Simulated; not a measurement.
**Cl_O (−1) in a 80-atom cell of In2O3 (R-3c)**

One charge state (−1) of a substitutional impurity in In2O3 (R-3c), run in a cell of 80 host atoms with 1 O taken out and 1 Cl put in.

Main program and level: unnamed code; plane-wave PAW DFT, r2SCAN; relaxation and single points of a defect supercell at fixed charge in a uniform background.

### 1. The starting structure

The cell holds 80 atoms: 32 In, 47 O and 1 Cl. Cell: a = 11.607 Å, b = 11.607 Å, c = 11.607 Å, α = 56.7°, β = 56.7°, γ = 56.7°. It derives from In2O3 (space group R-3c). Nearest the centre at fractional (0.523, 0.375, 0.727): Cl55 at 0.00 Å, In74 at 2.13 Å, In53 at 2.13 Å, In12 at 2.26 Å, In11 at 2.26 Å, O6 at 2.83 Å, O37 at 2.83 Å, O38 at 2.95 Å. The cell carries charge −1.

Known beforehand: the electronic dielectric constant, (5.22, 5.22, 4.98), and the static one, (12.14, 12.14, 15.15), computed on the host (DFPT, PBEsol, on the r2SCAN cell), and a cell off the functional's own equilibrium shifts the ionic part.

The cell's shortest repeat is 11.0 Å.

### 2. Relaxing the atoms, r2SCAN

Random displacements of about 0.05 Å break the site symmetry at the start, so that the relaxation can reach a distorted minimum if there is one. Forces are taken at one point at (¼, ¼, ¼). The cell holds 1 electron more than the neutral one, with a uniform background that keeps it neutral on the whole.

qm1.relax/input.yaml reads:

```yaml
crystal:
  lattice:
    - [5.50869548, 3.18044685, 9.70899349]
    - [-5.50869548, 3.18044685, 9.70899349]
    - [0.0, -6.36089361, 9.70899352]
  atoms:
    - { symbol: In, position: [0.32146711, 0.32146711, 0.32146711] }
    - { symbol: In, position: [0.42853289, 0.42853289, 0.42853289] }
    - { symbol: In, position: [0.17853289, 0.17853289, 0.17853289] }
    - { symbol: In, position: [0.07146711, 0.07146711, 0.07146711] }
    - { symbol: O, position: [0.02329444, 0.375, 0.22670556] }
    - { symbol: O, position: [0.375, 0.22670556, 0.02329444] }
    - { symbol: O, position: [0.22670556, 0.02329444, 0.375] }
    - { symbol: O, position: [0.47670556, 0.125, 0.27329444] }
    - { symbol: O, position: [0.27329444, 0.47670556, 0.125] }
    - { symbol: O, position: [0.125, 0.27329444, 0.47670556] }
    - { symbol: In, position: [0.32146711, 0.32146711, 0.82146711] }
    - { symbol: In, position: [0.42853289, 0.42853289, 0.92853289] }
    - { symbol: In, position: [0.17853289, 0.17853289, 0.67853289] }
    - { symbol: In, position: [0.07146711, 0.07146711, 0.57146711] }
    - { symbol: O, position: [0.02329444, 0.375, 0.72670556] }
    - { symbol: O, position: [0.375, 0.22670556, 0.52329444] }
    - { symbol: O, position: [0.22670556, 0.02329444, 0.875] }
    - { symbol: O, position: [0.47670556, 0.125, 0.77329444] }
    - { symbol: O, position: [0.27329444, 0.47670556, 0.625] }
    - { symbol: O, position: [0.125, 0.27329444, 0.97670556] }
    - { symbol: In, position: [0.32146711, 0.82146711, 0.32146711] }
    - { symbol: In, position: [0.42853289, 0.92853289, 0.42853289] }
    - { symbol: In, position: [0.17853289, 0.67853289, 0.17853289] }
    - { symbol: In, position: [0.07146711, 0.57146711, 0.07146711] }
    - { symbol: O, position: [0.02329444, 0.875, 0.22670556] }
    - { symbol: O, position: [0.375, 0.72670556, 0.02329444] }
    - { symbol: O, position: [0.22670556, 0.52329444, 0.375] }
    - { symbol: O, position: [0.47670556, 0.625, 0.27329444] }
    - { symbol: O, position: [0.27329444, 0.97670556, 0.125] }
    - { symbol: O, position: [0.125, 0.77329444, 0.47670556] }
    - { symbol: In, position: [0.32146711, 0.82146711, 0.82146711] }
    - { symbol: In, position: [0.42853289, 0.92853289, 0.92853289] }
    - { symbol: In, position: [0.17853289, 0.67853289, 0.67853289] }
    - { symbol: In, position: [0.07146711, 0.57146711, 0.57146711] }
    - { symbol: O, position: [0.02329444, 0.875, 0.72670556] }
    - { symbol: O, position: [0.375, 0.72670556, 0.52329444] }
    - { symbol: O, position: [0.22670556, 0.52329444, 0.875] }
    - { symbol: O, position: [0.47670556, 0.625, 0.77329444] }
    - { symbol: O, position: [0.27329444, 0.97670556, 0.625] }
    - { symbol: O, position: [0.125, 0.77329444, 0.97670556] }
    - { symbol: In, position: [0.82146711, 0.32146711, 0.32146711] }
    - { symbol: In, position: [0.92853289, 0.42853289, 0.42853289] }
    - { symbol: In, position: [0.67853289, 0.17853289, 0.17853289] }
    - { symbol: In, position: [0.57146711, 0.07146711, 0.07146711] }
    - { symbol: O, position: [0.52329444, 0.375, 0.22670556] }
    - { symbol: O, position: [0.875, 0.22670556, 0.02329444] }
    - { symbol: O, position: [0.72670556, 0.02329444, 0.375] }
    - { symbol: O, position: [0.97670556, 0.125, 0.27329444] }
    - { symbol: O, position: [0.77329444, 0.47670556, 0.125] }
    - { symbol: O, position: [0.625, 0.27329444, 0.47670556] }
    - { symbol: In, position: [0.82146711, 0.32146711, 0.82146711] }
    - { symbol: In, position: [0.92853289, 0.42853289, 0.92853289] }
    - { symbol: In, position: [0.67853289, 0.17853289, 0.67853289] }
    - { symbol: In, position: [0.57146711, 0.07146711, 0.57146711] }
    - { symbol: Cl, position: [0.52329444, 0.375, 0.72670556] }
    - { symbol: O, position: [0.875, 0.22670556, 0.52329444] }
    - { symbol: O, position: [0.72670556, 0.02329444, 0.875] }
    - { symbol: O, position: [0.97670556, 0.125, 0.77329444] }
    - { symbol: O, position: [0.77329444, 0.47670556, 0.625] }
    - { symbol: O, position: [0.625, 0.27329444, 0.97670556] }
    - { symbol: In, position: [0.82146711, 0.82146711, 0.32146711] }
    - { symbol: In, position: [0.92853289, 0.92853289, 0.42853289] }
    - { symbol: In, position: [0.67853289, 0.67853289, 0.17853289] }
    - { symbol: In, position: [0.57146711, 0.57146711, 0.07146711] }
    - { symbol: O, position: [0.52329444, 0.875, 0.22670556] }
    - { symbol: O, position: [0.875, 0.72670556, 0.02329444] }
    - { symbol: O, position: [0.72670556, 0.52329444, 0.375] }
    - { symbol: O, position: [0.97670556, 0.625, 0.27329444] }
    - { symbol: O, position: [0.77329444, 0.97670556, 0.125] }
    - { symbol: O, position: [0.625, 0.77329444, 0.47670556] }
    - { symbol: In, position: [0.82146711, 0.82146711, 0.82146711] }
    - { symbol: In, position: [0.92853289, 0.92853289, 0.92853289] }
    - { symbol: In, position: [0.67853289, 0.67853289, 0.67853289] }
    - { symbol: In, position: [0.57146711, 0.57146711, 0.57146711] }
    - { symbol: O, position: [0.52329444, 0.875, 0.72670556] }
    - { symbol: O, position: [0.875, 0.72670556, 0.52329444] }
    - { symbol: O, position: [0.72670556, 0.52329444, 0.875] }
    - { symbol: O, position: [0.97670556, 0.625, 0.77329444] }
    - { symbol: O, position: [0.77329444, 0.97670556, 0.625] }
    - { symbol: O, position: [0.625, 0.77329444, 0.97670556] }
  host:
    repeats: [2, 2, 2]
    atoms:
      - { symbol: In, position: [0.64293421, 0.64293421, 0.64293421] }
      - { symbol: In, position: [0.85706579, 0.85706579, 0.85706579] }
      # ... 8 more atoms of the perfect host
total_charge: -1
basis:
  ecutwfc: 500
  xc_grid: 2
hamiltonian:
  xc: r2scan
  pseudopotentials: { kind: paw, paw: { folder: soft_1 } }
kpoints:
  mp_grid: { grid: [1, 1, 1], shift: [0.25, 0.25, 0.25] }
scf:
  occupations: { method: fixed }
  max_iter: 80
output:
  forces: true
  charged_corrections:
    epsilon: [5.22, 5.22, 4.98]
    static_epsilon: [12.14, 12.14, 15.15]
    defect_position: [0.523294, 0.375, 0.726706]
relax:
  f_tol: 0.02
  max_steps: 80
  random_displacement: { amplitude: 0.05, seed: 2677 }
checkpoint:
  write: "../qm1.relax.run"
  compress: false
  write_wavefunctions: true
  write_every: 100000
```

On the command line:

```bash
$ dft run input.yaml --threads 4 --pin off --max-ram 15073MiB --backend cpu --events-out ev --progress --plain --runs-dir out
```

Numbers of over 12 decimals in the logs are rounded to 6 here.

The log of the run:

```text
[... repeated set-up lines and file paths are left out, and long positions are rounded to six places ...]
Engine: dft, aarch64-unknown-linux-gnu
Pseudopotentials: kind: paw
Pseudopotential: In, paw, valence charge 13, recommended cutoff 500 eV (meta_gga), soft_1/In.paw
Pseudopotential: O, paw, valence charge 6, recommended cutoff 500 eV (meta_gga), soft_1/O.paw
Pseudopotential: Cl, paw, valence charge 7, recommended cutoff 500 eV (meta_gga), soft_1/Cl.paw
Functional definition: r2SCAN
  parameter k0 = 0.174
  parameter k1 = 0.065
  parameter a1 = 4.9479
  exchange = r2scan_x(k0 = k0, k1 = k1, a1 = a1)
  correlation = r2scan_c
Crystal: 80 atoms, lattice volume = 1020.616 Å³
Basis set: ecut = 500 eV, 25859 PW (Γ), exchange–correlation on 180×180×180 points (8 copies of the dense FFT grid, shifted against one another)
Bands: 433, of which v1, the nominal top of the filled ones, is band 353 counted from 1 (352 counted from 0)
Symmetry: 1 space group operations
k-points: 1
Non-local potential: In, projectors of the file, l = 0: 2, l = 1: 2, l = 2: 2, l = 3: 1
Non-local potential: O, projectors of the file, l = 0: 2, l = 1: 2, l = 2: 1
Non-local potential: Cl, projectors of the file, l = 0: 2, l = 1: 2, l = 2: 1
PAW form: soft (Blöchl's): semilocal exchange-correlation on the pseudo side does not see the compensation charge
PAW frozen core: In, regenerated for the run's functional (the file was generated under x = pbe(κ = 0.804, μ = 0.219515), c = pbe(β = 0.066725))
PAW frozen core: O, regenerated for the run's functional (the file was generated under x = pbe(κ = 0.804, μ = 0.219515), c = pbe(β = 0.066725))
PAW frozen core: Cl, regenerated for the run's functional (the file was generated under x = pbe(κ = 0.804, μ = 0.219515), c = pbe(β = 0.066725))
PAW one-centre angular grid: In, 590 points (default); XC on 160 Gauss nodes
PAW one-centre angular grid: O, 302 points (default); XC on 160 Gauss nodes
PAW one-centre angular grid: Cl, 302 points (default); XC on 160 Gauss nodes
Initial density: superposition of atomic densities (chi_scale 0.1, normalization cell, long waves kept (reshape's long-wave potential 0.08 eV rms))
Initial wavefunctions: pseudopotential atomic-orbital guess
Functional: x = r2scan, c = r2scan; τ floored in thin density (d = 2e-4 eV/Å³)
SCF iter   1: F=—  HF=-207396.183526 eV  |F-HF|=—  |Δ(HF+E_count)|=         —  Δρ=7.08e-2  dr2=3.96e1  dr2_τ=3.77e0  ethr=3.10e-3  ⟨swp⟩=5.0  Hψ=1272  notcnv=0  defer=76
preconditioner: auto → Resta (q_TF=auto, 2.566 Å⁻¹)  ε∞=4.0  [insulator: Δε(μ)=1.821 eV  Ē_g=17.813 eV  n_scr=294 (ndim 8)  ℏωp=30.9 eV  f_vac=0.000  ε∞_Penn≈4.0]
SCF iter   2: F=—  HF=-207392.113989 eV  |F-HF|=—  |Δ(HF+E_count)|=    4.07e0  Δρ=3.71e-2  dr2=9.58e0  dr2_τ=4.80e-1  ethr=3.10e-3  ⟨swp⟩=5.0  Hψ=832  notcnv=0  defer=76
SCF iter   3: F=—  HF=-207391.656451 eV  |F-HF|=—  |Δ(HF+E_count)|=   4.58e-1  Δρ=7.52e-3  dr2=7.15e-1  dr2_τ=6.60e-2  ethr=1.36e-3  ⟨swp⟩=5.0  Hψ=834  notcnv=0  defer=78
SCF iter   4: F=—  HF=-207391.614187 eV  |F-HF|=—  |Δ(HF+E_count)|=   4.23e-2  Δρ=3.41e-3  dr2=7.95e-2  dr2_τ=1.13e-2  ethr=1.01e-4  ⟨swp⟩=4.0  Hψ=714  notcnv=0  defer=78
SCF iter   5: F=—  HF=-207391.620253 eV  |F-HF|=—  |Δ(HF+E_count)|=   6.07e-3  Δρ=9.02e-4  dr2=7.40e-3  dr2_τ=4.16e-4  ethr=1.13e-5  ⟨swp⟩=4.0  Hψ=828  notcnv=0  defer=78
SCF iter   6: F=—  HF=-207391.624189 eV  |F-HF|=—  |Δ(HF+E_count)|=   3.94e-3  Δρ=6.06e-4  dr2=3.08e-3  dr2_τ=3.39e-4  ethr=1.05e-6  ⟨swp⟩=2.0  Hψ=712  notcnv=0  defer=78
SCF iter   7: F=—  HF=-207391.623576 eV  |F-HF|=—  |Δ(HF+E_count)|=   6.14e-4  Δρ=1.01e-4  dr2=9.72e-5  dr2_τ=8.91e-6  ethr=4.36e-7  ⟨swp⟩=2.0  Hψ=710  notcnv=0  defer=78
SCF iter   8: F=—  HF=-207391.623619 eV  |F-HF|=—  |Δ(HF+E_count)|=   4.29e-5  Δρ=3.81e-5  dr2=1.37e-5  dr2_τ=1.08e-6  ethr=1.38e-8  ⟨swp⟩=2.0  Hψ=710  notcnv=0  defer=78
SCF iter   9: F=-207391.623617 eV  HF=-207391.623618 eV  |F-HF|=1.78e-6  |Δ(HF+E_count)|=   9.71e-8  Δρ=1.91e-5  dr2=3.21e-6  dr2_τ=3.44e-7  ethr=1.42e-9  ⟨swp⟩=4.0  Hψ=1285  notcnv=0
SCF 1 converged in 9 iterations: F = -207391.623617 eV  dr2 = 3.21e-6
  greatest PAW one-centre occupation: 0.990 electrons in one spin orbital (limit 2), on the In atom at site 42 (counted from 0), in its partial waves of l = 2
relax step   1: F+E_penalty+E_count = -207391.62361671 eV  Δ(F+E_penalty+E_count) = +0.000e0 eV  max|allowed force component| = 8.076e0 eV/Å  Δτ_max = 0.0000 Å  (9 SCF iters, dr2 threshold 1.00e-5 eV, accepted)
[... the SCF cycles and remarks between the steps are left out from here to the last step ...]
relax step   2: F+E_penalty+E_count = -207395.66164388 eV  Δ(F+E_penalty+E_count) = -4.038e0 eV  max|allowed force component| = 2.153e0 eV/Å  Δτ_max = 0.1949 Å  (6 SCF iters, dr2 threshold 1.00e-4 eV, accepted)
relax step   3: F+E_penalty+E_count = -207396.84387204 eV  Δ(F+E_penalty+E_count) = -1.182e0 eV  max|allowed force component| = 1.046e0 eV/Å  Δτ_max = 0.2000 Å  (7 SCF iters, dr2 threshold 1.00e-4 eV, accepted)
relax step   4: F+E_penalty+E_count = -207397.02664002 eV  Δ(F+E_penalty+E_count) = -1.828e-1 eV  max|allowed force component| = 4.551e-2 eV/Å  Δτ_max = 0.0996 Å  (6 SCF iters, dr2 threshold 7.78e-5 eV, accepted)
relax step   5: F+E_penalty+E_count = -207397.02664241 eV  Δ(F+E_penalty+E_count) = -2.391e-6 eV  max|allowed force component| = 4.564e-2 eV/Å  Δτ_max = 0.0000 Å  (4 SCF iters, accepted)
SCF iter   1: F=—  HF=-207397.021788 eV  |F-HF|=—  |Δ(HF+E_count)|=         —  Δρ=8.49e-4  dr2=4.54e-3  dr2_τ=2.99e-2  ethr=5.83e-6  ⟨swp⟩=5.0  Hψ=978  notcnv=0  defer=78
SCF iter   2: F=—  HF=-207397.026606 eV  |F-HF|=—  |Δ(HF+E_count)|=   4.82e-3  Δρ=3.41e-4  dr2=5.83e-4  dr2_τ=6.50e-5  ethr=6.43e-7  ⟨swp⟩=2.0  Hψ=826  notcnv=0  defer=78
SCF iter   3: F=—  HF=-207397.026769 eV  |F-HF|=—  |Δ(HF+E_count)|=   1.63e-4  Δρ=1.13e-4  dr2=9.49e-5  dr2_τ=1.15e-5  ethr=8.26e-8  ⟨swp⟩=2.0  Hψ=667  notcnv=0  defer=75
SCF iter   4: F=—  HF=-207397.028336 eV  |F-HF|=—  |Δ(HF+E_count)|=   1.57e-3  Δρ=6.67e-5  dr2=3.70e-5  dr2_τ=4.46e-6  ethr=1.34e-8  ⟨swp⟩=2.0  Hψ=710  notcnv=0  defer=71
SCF iter   5: F=—  HF=-207397.028335 eV  |F-HF|=—  |Δ(HF+E_count)|=   5.68e-7  Δρ=1.28e-5  dr2=2.37e-6  dr2_τ=9.79e-8  ethr=5.24e-9  ⟨swp⟩=2.0  Hψ=707  notcnv=0  defer=71
SCF iter   6: F=—  HF=-207397.028335 eV  |F-HF|=—  |Δ(HF+E_count)|=   5.10e-8  Δρ=5.91e-6  dr2=2.75e-7  dr2_τ=3.20e-8  ethr=3.36e-10  ⟨swp⟩=2.0  Hψ=701  notcnv=0  defer=71
SCF iter   7: F=—  HF=-207397.028335 eV  |F-HF|=—  |Δ(HF+E_count)|=   6.67e-8  Δρ=3.80e-6  dr2=1.18e-7  dr2_τ=1.37e-8  ethr=1.42e-11  ⟨swp⟩=4.0  Hψ=1288  notcnv=0
SCF iter   8: F=-207397.028335 eV  HF=-207397.028335 eV  |F-HF|=1.46e-9  |Δ(HF+E_count)|=   1.64e-8  Δρ=7.46e-7  dr2=5.24e-9  dr2_τ=2.10e-10  ethr=1.42e-11  ⟨swp⟩=3.0  Hψ=1138  notcnv=0
SCF 6 converged in 8 iterations: F = -207397.028335 eV  dr2 = 5.24e-9
relax step   6: F+E_penalty+E_count = -207397.02833536 eV  Δ(F+E_penalty+E_count) = -1.693e-3 eV  max|allowed force component| = 1.100e-2 eV/Å  Δτ_max = 0.0091 Å  (8 SCF iters, accepted)
NSCF: frozen V_eff on 1 k-points
the band table was solved once a step of the walk had ended and its energy, with any forces and stress, was formed, with the checks that follow a solve (1653 applications of the Hamiltonian). They found nothing against the state; [...]
iter 1 solved again at ethr=1.00e-12 eV; its pass at ethr=3.10e-3 eV (dr2=5.07e-9 eV) is discarded
SCF iter   1: F=—  HF=-207397.028335 eV  |F-HF|=—  |Δ(HF+E_count)|=         —  Δρ=7.45e-7  dr2=5.22e-9  dr2_τ=2.10e-10  ethr=1.00e-12  ⟨swp⟩=2.0  Hψ=1553  notcnv=0
SCF iter   2: F=-207397.028335 eV  HF=-207397.028335 eV  |F-HF|=1.75e-10  |Δ(HF+E_count)|=  1.16e-10  Δρ=3.49e-7  dr2=1.32e-9  dr2_τ=7.45e-11  ethr=1.00e-12  ⟨swp⟩=2.0  Hψ=790  notcnv=0
SCF 7 converged in 2 iterations: F = -207397.028335 eV  dr2 = 1.32e-9
NSCF: frozen V_eff on 1 k-points
the band table was solved once a step of the walk had ended and its energy, with any forces and stress, was formed, with the checks that follow a solve (1190 applications of the Hamiltonian). They found nothing against the state; [...]
SCF converged after 2 iterations
Free energy (F): -207397.028335 eV
Harris-Foulkes:  -207397.028335 eV  (|F-HF|=1.75e-10)
Internal energy: -207397.028335 eV  (E = F + TS)
E sigma→0 (E₀):  -207397.028335 eV
Fermi energy:    10.857444 eV
--- Per-component energies (eV) ---
  E_band       = -115.390320
  E_kinetic    = 15227.494236
  E_local      = -45013.499520  (includes V_loc(G=0)·N_el)
  E_nonlocal   = 13041.654017
  E_hartree    = 17775.917108
  E_xc         = -7622.153499
  E_vxc        = -7909.837856  (∫ρ·V_xc dr)
  E_paw        = -144110.294164  (= ΣΔE_a)
  E_vpaw       = -11520.561664  (= ΣTr[D̂ρ^β])
  E_aug_tail   = 0.009209  (compensation charges beyond the density's cutoff)
  E_vtau       = 507.517229  (kinetic-family band-sum trace: ∫τ·v_τ [+ j·A + Jᵃ·Aᵃ] dr)
  E_ewald      = -56725.415669
  E_core_change = 29.259947  (= ΣΔE_core)
  E_smearing   = -0.000000  (= −TS)
  E_closure    = -0.000000  (closes the sum)
  E_deformation_potential = -17.800449  (in the stress; not in F)
  Σ components = -207397.028335   (vs F -207397.028335, Δ=0.00e0)
--- Forces (eV/Å), atoms counted from 1 ---
  atom   1  In    -0.00078960     0.00001838     0.00092108
  atom   2  In    -0.00350963    -0.00044882    -0.00837884
  [... 3 atoms left out ...]
  atom   6  O      0.00116899     0.00577142     0.00045412
  [... 4 atoms left out ...]
  atom  11  In    -0.00313572    -0.00840239    -0.00889680
  atom  12  In    -0.00596387    -0.00712220     0.00665735
  [... 5 atoms left out ...]
  atom  18  O     -0.00495121     0.00388190     0.00931700
  [... 18 atoms left out ...]
  atom  37  O      0.00564747     0.00338396    -0.00038526
  atom  38  O      0.00649536    -0.00232245    -0.00934502
  [... 14 atoms left out ...]
  atom  53  In     0.00384638    -0.00271870    -0.01100985
  [... 1 atom left out ...]
  atom  55  Cl     0.00274845     0.00960541     0.00372340
  [... 3 atoms left out ...]
  atom  59  O      0.00269608    -0.00306498    -0.00623402
  [... 14 atoms left out ...]
  atom  74  In    -0.00277112    -0.00041481     0.00639429
  [... 6 atoms left out ...]
  max |Σ_I F_I| component: 5.18e-4 eV/Å
--- Charged-cell corrections in eV (Makov–Payne, q = -1.000 e, ε = [12.140, 12.140, 15.150]) ---
  F (periodic)     = -207397.028335  (uncorrected; the corrections below are reported, never added to it)
  E_corr1          = +0.158000  (monopole, q²α_M/2ε̄L, of the cell on which ε is isotropic)
  F Makov-Payne    = -207396.870336  (F + E_corr1; no measured alignment; for a localised charge, not one spread in a band: unchecked)
  no potential alignment in this run, which stands beside a crystal: run the host's input off dft write-host-input, and read the two finished runs by dft place-levels (neither reads a slab, a wire or a sheet, whose cell leaves a vacuum)
--- Band table (eV) ---
  k-point 0: bands = ["-9.8806", "-9.6299", "-9.5855", "-9.5506", [... 425 left out ...] "19.8253", "19.8712", "19.9017", "19.9375"]
--- Relaxed structure (6 steps of the walk, 6 accepted, 0 SCFs on fresh bases) ---
  F+E_penalty+E_count = -207397.02833536 eV   max|allowed force component| = 1.100e-2 eV/Å
  atoms:
    - { symbol: In, position: [0.319123, 0.323053, 0.326545] }
    - { symbol: In, position: [0.432273, 0.425446, 0.430851] }
    [... 3 atoms left out ...]
    - { symbol: O, position: [0.373464, 0.230866, 0.019144] }
    [... 4 atoms left out ...]
    - { symbol: In, position: [0.308087, 0.311893, 0.830267] }
    - { symbol: In, position: [0.419784, 0.438206, 0.941954] }
    [... 5 atoms left out ...]
    - { symbol: O, position: [0.478926, 0.123192, 0.771163] }
    [... 18 atoms left out ...]
    - { symbol: O, position: [0.230896, 0.519243, 0.876595] }
    - { symbol: O, position: [0.478889, 0.626899, 0.771125] }
    [... 14 atoms left out ...]
    - { symbol: In, position: [0.703186, 0.141665, 0.668778] }
    [... 1 atom left out ...]
    - { symbol: Cl, position: [0.542557, 0.375051, 0.707434] }
    [... 3 atoms left out ...]
    - { symbol: O, position: [0.775635, 0.487271, 0.618406] }
    [... 14 atoms left out ...]
    - { symbol: In, position: [0.581277, 0.608455, 0.546863] }
    [... 6 atoms left out ...]
```

Elapsed: 4.1 min, on 4 threads of Arm Neoverse V2, shared host; peak memory 3.7 GiB.

Relaxation path:

| step | energy less that of the first step (eV) | largest force component (eV/Å) |
| --- | --- | --- |
| 1 | 0.0000 | 8.0755 |
| 2 | -4.0380 | 2.1528 |
| 3 | -5.2203 | 1.0461 |
| 4 | -5.4030 | 0.0455 |
| 5 | -5.4030 | 0.0456 |
| 6 | -5.4047 | 0.0110 |

The atoms that moved most (Å, from the sites as typed, ahead of the random displacement, the mean shift of all atoms taken out):

| atom | dx | dy | dz | length |
| --- | --- | --- | --- | --- |
| In74 | -0.152 | 0.301 | 0.215 | 0.400 |
| In53 | 0.337 | 0.019 | -0.214 | 0.399 |
| O70 | -0.163 | 0.075 | 0.164 | 0.243 |
| O79 | 0.146 | -0.103 | -0.164 | 0.243 |
| Cl55 | 0.104 | 0.180 | -0.001 | 0.207 |
| In11 | -0.023 | -0.133 | -0.138 | 0.193 |
| In12 | -0.104 | -0.087 | 0.138 | 0.193 |
| In22 | -0.115 | 0.058 | 0.025 | 0.131 |

The largest force component ends at 0.0110 eV/Å, within the tolerance of 0.02 eV/Å. The energy fell by 5.40 eV, counted from the randomly displaced start.

Neighbours of Cl55 at the end:

| atom | distance (Å) |
| --- | --- |
| In53 | 2.425 |
| In74 | 2.426 |
| In11 | 2.599 |
| In12 | 2.600 |
| O37 | 2.982 |
| O6 | 2.982 |
| O18 | 3.006 |
| O38 | 3.006 |
| O50 | 3.066 |

[end of part 1 of 2]

[Logs are printed without paths, hosts, clocks, repeated set-up lines and the standing remarks that a program may print on its own settings, such as how far it seeks lower states.]

[Hosts, paths, dates, database ids (printed as entryN), source tags and the programs' standing remarks are cut or masked in the printed files.]

[A defect's name tells the site on which it was built; relaxed atoms can leave that site.]

[For some hosts the program warned that the k-mesh of the response run may be too coarse for force constants and the static dielectric constant; such warnings are not shown here.]
